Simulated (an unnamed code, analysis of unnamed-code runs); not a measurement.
# K2TiF6 (P-3m1): V_K, q = −1, part 2 of 2

One charge state (−1) of a vacancy in K2TiF6 (P-3m1), run in a cell of 54 host atoms with 1 K taken out.

unnamed code; plane-wave PAW DFT, r2SCAN; relaxation and single points of a defect supercell at fixed charge in a uniform background.

So far: Starting point; Relaxing the atoms, r2SCAN.

### Step 3. Single point on the relaxed structure

Level of this step: plane-wave PAW DFT, r2SCAN; single point of a charged defect supercell on the structure relaxed with r2SCAN; PAW set soft_1 (unnamed code).

This run also reports how far each state near the gap is spread.

Contents of qm1.point/input.yaml:

```yaml
crystal:
  checkpoint: "../qm1.relax_smeared.run"
  host: checkpoint
total_charge: -1
basis:
  ecutwfc: 500
  xc_grid: 2
hamiltonian:
  xc: r2scan
  pseudopotentials: { kind: paw, paw: { folder: soft_1 } }
kpoints:
  mp_grid: { grid: [1, 1, 1] }
scf:
  occupations: { method: fermi_dirac, width: 0.01 }
  max_iter: 80
output:
  forces: true
  eigenvalues: true
  charged_corrections:
    epsilon: [2.35, 2.35, 2.3]
    static_epsilon: [9.48, 9.48, 10.72]
    defect_position: [0.666667, 0.666667, 0.649848]
  eigenstates: { localisation: true }
  populations: true
  band_densities: [{ bands: [v1, v1] }, { bands: [c1, c1] }]
  write_density: true
  write_potential: true
  volumetric_format: npy
checkpoint:
  read: "../qm1.relax_smeared.run"
  write: "../qm1.point.run"
  compress: false
  write_wavefunctions: false
  write_every: 100000
```

Launch:

```sh
> dft run input.yaml --threads 4 --pin off --max-ram 7536MiB --backend cpu --events-out ev --progress --plain --runs-dir out
```

Numbers of over 12 decimals in the logs are rounded to 6 here.

What it wrote:

```text
[...]
crystal.checkpoint: the structure is that of <dir>, a `relax` run, at its step 5: its result, under r2scan at a charge of -1 e; 53 atoms read, 0 with a starting moment; crystal.structure_sha256 for this input is
[...]
Crystal: 53 atoms, lattice volume = 777.746 Å³
Basis set: ecut = 500 eV, 19761 PW (Γ), exchange–correlation on 150×150×144 points (8 copies of the dense FFT grid, shifted against one another)
Bands: 265, of which v1, the nominal top of the filled ones, is band 212 counted from 1 (211 counted from 0)
Symmetry: 1 space group operations
[...]
k-points: 1
[...]
SCF iter   1: F=—  HF=-61222.520706 eV  |F-HF|=—  |Δ(HF+E_count)|=         —  Δρ=1.18e-6  dr2=2.55e-8  dr2_τ=7.27e-10  ethr=1.90e-11  ⟨swp⟩=3.0  Hψ=674  notcnv=0
[...]
SCF iter   2: F=-61222.520706 eV  HF=-61222.520706 eV  |F-HF|=3.34e-8  |Δ(HF+E_count)|=   2.54e-8  Δρ=8.03e-7  dr2=1.39e-8  dr2_τ=2.88e-10  ethr=6.01e-12  ⟨swp⟩=7.0  Hψ=1335  notcnv=0
SCF 1 converged in 2 iterations: F = -61222.520706 eV  dr2 = 1.39e-8
[...]
WARN: The input density's exchange-correlation potential varies sharply where the density is thin. Do not read a vacuum level from v_tot or v_xc, or from such a field of the output density. [...]
SCF converged after 2 iterations
Free energy (F): -61222.520706 eV
[...]
Internal energy: -61222.520706 eV  (E = F + TS)
E sigma→0 (E₀):  -61222.520706 eV
Fermi energy:    3.532096 eV
[...]
--- Forces (eV/Å), atoms counted from 1 ---
  atom   1  K     -0.00092124    -0.00024365     0.00144636
  atom   2  K     -0.00024332     0.00001666     0.00186182
  [... 12 atoms left out ...]
  atom  15  F     -0.00064114     0.00070687    -0.00230852
  [... 21 atoms left out ...]
  atom  37  F     -0.00073993    -0.00023734    -0.00252551
  [... 3 atoms left out ...]
  atom  41  F      0.00047444    -0.00032732    -0.00182451
  [... 2 atoms left out ...]
  atom  44  F     -0.00033776     0.00050283    -0.00254097
  [... 1 atom left out ...]
  atom  46  F      0.00151655    -0.00001607    -0.00019465
  atom  47  F     -0.00134430     0.00008524    -0.00090828
  [... 1 atom left out ...]
  atom  49  F     -0.00097666     0.00120291    -0.00119299
  atom  50  F     -0.00028609    -0.00199906    -0.00058829
  atom  51  F     -0.00084607    -0.00154929    -0.00063888
  atom  52  F      0.00062526     0.00131144    -0.00030567
  [... 1 atom left out ...]
  max |Σ_I F_I| component: 7.83e-4 eV/Å
[...]
F Makov-Payne    = n/a  (the rows are of the electrons' constant alone; dft place-levels tells what screens the charge)
[...]
--- Band table (eV) ---
[...]
--- Löwdin populations: 53 sites ---
  site symbol       q [e]
     0      K      8.1501
     1      K      8.1501
  [... 12 atoms left out ...]
    14      F      7.5278
  [... 21 atoms left out ...]
    36      F      7.5238
  [... 3 atoms left out ...]
    40      F      7.5236
  [... 2 atoms left out ...]
    43      F      7.5237
  [... 1 atom left out ...]
    45      F      7.5292
    46      F      7.5292
  [... 1 atom left out ...]
    48      F      7.5291
    49      F      7.5291
    50      F      7.5291
    51      F      7.5291
  [... 1 atom left out ...]
  spilling = 0.002709 (of n_electrons = 424.000000)
--- Band densities, each state counted as filled ---
  window                                       electrons  max residual (eV)  cut levels
  bands: [v1, v1]                               2.000000             2.8e-9           0
  bands: [c1, c1]                               2.000000             1.9e-5           0
```

Run time: 8 s. Hardware: 4 threads of Arm Neoverse V1, shared host; peak memory 1.2 GiB.

From eigenstates.tsv, first k-point; energies on the run's zero. The participation number counts the atoms that a state is spread over, of 53; bands count from 0.

| spin | band | energy (eV) | occupation | participation | largest share on | share |
| --- | --- | --- | --- | --- | --- | --- |
| both | 206 | 0.721 | 2.00 | 15.6 | F13 | 0.13 |
| both | 207 | 0.721 | 2.00 | 15.6 | F10 | 0.13 |
| both | 208 | 0.736 | 2.00 | 13.8 | F48 | 0.13 |
| both | 209 | 0.801 | 2.00 | 14.9 | F16 | 0.12 |
| both | 210 | 0.801 | 2.00 | 15.0 | F10 | 0.13 |
| both | 211 | 0.812 | 2.00 | 26.9 | F10 | 0.05 |
| both | 212 | 6.247 | 0.00 | 5.8 | Ti8 | 0.24 |
| both | 213 | 6.285 | 0.00 | 4.6 | Ti8 | 0.32 |
| both | 214 | 6.285 | 0.00 | 4.6 | Ti7 | 0.36 |
| both | 215 | 6.324 | 0.00 | 6.3 | Ti9 | 0.24 |
| both | 216 | 6.324 | 0.00 | 6.3 | Ti8 | 0.24 |

Under r2SCAN at the zone centre alone, the highest filled state is spread over 27 of 53 atoms, and the lowest empty one, 5.44 eV above it, is spread over 6 of 53 atoms.

Valence electrons by atom (Löwdin), nearest atoms first, with the excess over far atoms of the same element, which can also hold differences between inequivalent host sites (the log counts sites from 0):

| atom | distance from the centre (Å) | electrons | excess |
| --- | --- | --- | --- |
| F37 | 2.85 | 7.524 | -0.026 |
| F41 | 2.86 | 7.524 | -0.026 |
| F44 | 2.86 | 7.524 | -0.026 |
| F52 | 2.96 | 7.529 | -0.020 |
| F49 | 2.96 | 7.529 | -0.020 |
| F46 | 2.96 | 7.529 | -0.020 |
| F47 | 2.96 | 7.529 | -0.020 |
| F50 | 2.97 | 7.529 | -0.020 |

Smooth density of the highest filled band in the ac plane at fractional y = 0.667, through the centre, with atoms of K and Ti and F within 0.45 Å of it.

Values in units of 1e-2 Å⁻³, 13 rows by 16 columns, each cell a mean:
```
0.0 0.0 0.0 0.0 0.0 0.0 0.0 0.2 0.1 0.0 0.0 0.0 0.0 0.0 0.0 0.0
0.0 0.0 0.0 0.0 0.0 0.0 0.0 1.0 0.7 0.0 0.0 0.0 0.0 0.0 0.0 0.0
0.0 0.0 0.0 0.0 0.0 0.0 0.0 0.0 0.0 0.0 0.0 0.0 0.0 0.0 0.0 0.0
0.0 0.0 0.0 0.0 0.0 0.0 0.0 0.0 0.0 0.0 0.0 0.0 0.0 0.0 0.0 0.0
0.0 0.0 2.7 2.1 0.0 0.0 0.0 0.0 0.0 0.0 0.0 0.0 0.0 0.0 0.0 0.0
0.0 0.0 1.1 0.9 0.0 0.0 0.0 0.0 0.0 0.0 0.0 0.0 0.0 0.0 0.0 0.0
0.0 0.0 0.0 0.0 0.0 0.0 0.0 0.0 0.0 0.0 0.0 0.0 0.0 0.0 0.0 0.0
0.0 0.0 0.0 0.0 0.0 0.0 0.0 1.7 1.0 0.0 0.0 0.0 0.0 0.0 0.0 0.0
0.0 0.0 0.0 0.0 0.0 0.0 0.0 0.8 0.5 0.0 0.0 0.0 0.0 0.0 0.0 0.0
0.0 0.0 0.0 0.0 0.0 0.0 0.0 0.0 0.0 0.0 0.0 0.0 0.0 0.0 0.0 0.0
0.0 0.0 0.1 0.1 0.0 0.0 0.0 0.0 0.0 0.0 0.0 0.0 0.0 0.0 0.0 0.0
0.0 0.0 1.1 0.7 0.0 0.0 0.0 0.0 0.0 0.0 0.0 0.0 0.0 0.0 0.0 0.0
0.0 0.0 0.0 0.0 0.0 0.0 0.0 0.0 0.0 0.0 0.0 0.0 0.0 0.0 0.0 0.0
```
Columns run along a (9.9 Å), rows up along c (9.2 Å). Atoms in or near the plane, at fractional coordinates: K at (0.00, 0.36), K at (0.67, 0.15), Ti at (0.33, 0.00), F at (0.48, 0.38), F at (0.17, 0.12), K at (0.98, 0.84), Ti at (0.33, 0.50), F at (0.49, 0.89), F at (0.17, 0.61).

Smooth density of the lowest empty band in the ac plane at fractional y = 0.667, through the centre, with atoms of K and Ti and F within 0.45 Å of it.

Values in Å⁻³, 13 rows by 16 columns, each cell a mean:
```
0.00 0.00 0.00 0.00 0.10 0.40 0.03 0.00 0.01 0.00 0.00 0.00 0.00 0.00 0.00 0.00
0.00 0.00 0.00 0.00 0.03 0.07 0.01 0.01 0.01 0.00 0.00 0.00 0.00 0.00 0.00 0.00
0.00 0.00 0.00 0.00 0.00 0.00 0.00 0.00 0.00 0.00 0.00 0.00 0.00 0.00 0.00 0.00
0.00 0.00 0.00 0.00 0.00 0.00 0.00 0.00 0.00 0.00 0.00 0.00 0.00 0.00 0.00 0.00
0.00 0.00 0.00 0.00 0.00 0.00 0.00 0.00 0.00 0.00 0.00 0.00 0.00 0.00 0.00 0.00
0.00 0.00 0.00 0.00 0.01 0.05 0.01 0.00 0.00 0.00 0.00 0.00 0.00 0.00 0.00 0.00
0.00 0.00 0.00 0.00 0.02 0.05 0.02 0.00 0.00 0.00 0.00 0.00 0.00 0.00 0.00 0.00
0.00 0.00 0.00 0.00 0.00 0.03 0.00 0.00 0.00 0.00 0.00 0.00 0.00 0.00 0.00 0.00
0.00 0.00 0.00 0.00 0.00 0.00 0.00 0.00 0.00 0.00 0.00 0.00 0.00 0.00 0.00 0.00
0.00 0.00 0.00 0.00 0.00 0.00 0.00 0.00 0.00 0.00 0.00 0.00 0.00 0.00 0.00 0.00
0.00 0.00 0.00 0.00 0.00 0.01 0.00 0.00 0.00 0.00 0.00 0.00 0.00 0.00 0.00 0.00
0.00 0.00 0.01 0.01 0.03 0.18 0.03 0.00 0.00 0.00 0.00 0.00 0.00 0.00 0.00 0.00
0.00 0.00 0.00 0.00 0.09 0.43 0.05 0.00 0.00 0.00 0.00 0.00 0.00 0.00 0.00 0.00
```
Columns run along a (9.9 Å), rows up along c (9.2 Å). Atoms in or near the plane, at fractional coordinates: K at (0.00, 0.36), K at (0.67, 0.15), Ti at (0.33, 0.00), F at (0.48, 0.38), F at (0.17, 0.12), K at (0.98, 0.84), Ti at (0.33, 0.50), F at (0.49, 0.89), F at (0.17, 0.61).

Electrostatic potential energy in the ac plane at fractional y = 0.667, through the centre, with atoms of K and Ti and F within 0.45 Å of it. With pseudopotentials it is smooth inside the atoms' cores, unlike the true potential.

Values in eV, 13 rows by 16 columns, each cell a mean:
```
  0   6   8   2 -23 -35 -19 -16  -9   9   9   9   9   8   5  -2
-30  -2   7   7   3  -1   0 -31 -26   9  11  11  10   8  -6 -34
-29  -1   8  10   9   9  10   6   7  11  11  11  10   8  -6 -32
  2   7   7   8  10   9  10  11  11  11  11  11  10   9   6   1
  9   6 -26 -23   4   3   6   9  10  10  10  10  10  10  10   9
  9   7 -18 -19 -17 -30 -15   5  10  10  11  11  10  10  10   9
  4   7   8   1 -30 -41 -29   1   8  11  11  11  10  10   8   5
-26  -3   7   5  -8 -19 -10 -29 -21   9  11  11  10   8   1 -22
-37  -9   7   9   8   7   5 -20 -15   8   9   9   9   8  -3 -34
 -8   4   9  10  10  10  10  10   8   5  -2   0   6   7   5  -5
  8   8  -8  -4   8   8   9   9   7  -9 -35 -29  -1   8   9   8
 10   5 -32 -28  -5 -12  -2   7   6  -8 -32 -26   0   8  10  10
  9   9   1  -5 -29 -40 -25   3   8   6   0   2   7   9   9   9
```
Columns run along a (9.9 Å; values clipped at the 3rd and 97th percentile), rows up along c (9.2 Å). Atoms in or near the plane, at fractional coordinates: K at (0.00, 0.36), K at (0.67, 0.15), Ti at (0.33, 0.00), F at (0.48, 0.38), F at (0.17, 0.12), K at (0.98, 0.84), Ti at (0.33, 0.50), F at (0.49, 0.89), F at (0.17, 0.61).

From the caveats of place-levels on the r2SCAN run of this state at the zone centre alone, each cut to its opening words:

- charge −1: it parts from the run at its places by a charge that spreads by about 3.5 Å along one vector (1.5 Å or more is wide), by its potential at epsilon [2.35, 2.35, [...]
- charge −1: its only k-point is the zone centre, where a defect's energies can be off by tenths of an eV or more
- charge −1: its alignment with the host at atomic sites is doubtful: the mean over the far sites moves by -0.0548 eV from their farther parts to their nearer, more than [...]
- charge −1: the far atoms show a dipole or second moment of the defect's charge, for which the correction takes or leaves out 0.081 eV: further moments aren't read, and [...]
- charge −1: its displacements don't fall off away from the defect: farther atoms stand 0.051 Å off the host's places

### Step 4. What came out

```json
{
 "charge": "−1",
 "total moment": "none, the run has no spin polarisation",
 "energy gained in the first finished relaxation of this state as set up": "0.80 eV, from the randomly displaced start",
 "largest displacement from the ideal sites": "0.19 Å",
 "atoms nearest to the centre": "F 2.85, F 2.86, F 2.86, F 2.96, F 2.96, F 2.96, F 2.96, F 2.97, F 2.97 Å",
 "highest filled state at the first k-point": "spread over 27 of 53 atoms",
 "lowest empty state at the first k-point": "5.44 eV above it, spread over 6 of 53 atoms"
}
```

At charge −1 the cell relaxes by 0.80 eV from its start (a figure that depends in part on that start) in its first finished relaxation; after the last one (r2SCAN) atoms stand up to 0.19 Å from the ideal sites; at the first k-point the highest filled state is spread over 27 of 53 atoms and the lowest empty one lies 5.44 eV above it. place-levels (r2SCAN) holds charge −1 at 0 μB, and puts (0/−1) at 0.23 eV above the valence top, with a gap of 5.47 eV. The energy fell by 0.795 eV from the randomly displaced start; against the sites as typed, K30 ends farthest off, by 0.19 Å. Against a neutral run at the same places, place-levels reads the difference in charge as wide (3.46 Å where it is widest against the cell, wide from 1.48 Å); the carrier so read can be that of either run. Limits: sampling at the zone centre alone can move energies of charged and open-shell states by tenths of an eV or more in cells of this size; r2SCAN makes the gap too small and tends to spread out bound carriers.

[Logs are printed without paths, hosts, clocks, repeated set-up lines and the standing remarks that a program may print on its own settings, such as how far it seeks lower states.]

[Hosts, paths, dates, database ids (printed as entryN), source tags and the programs' standing remarks are cut or masked in the printed files.]

[A defect's name tells the site on which it was built; relaxed atoms can leave that site.]

[For some hosts the program warned that the k-mesh of the response run may be too coarse for force constants and the static dielectric constant; such warnings are not shown here.]
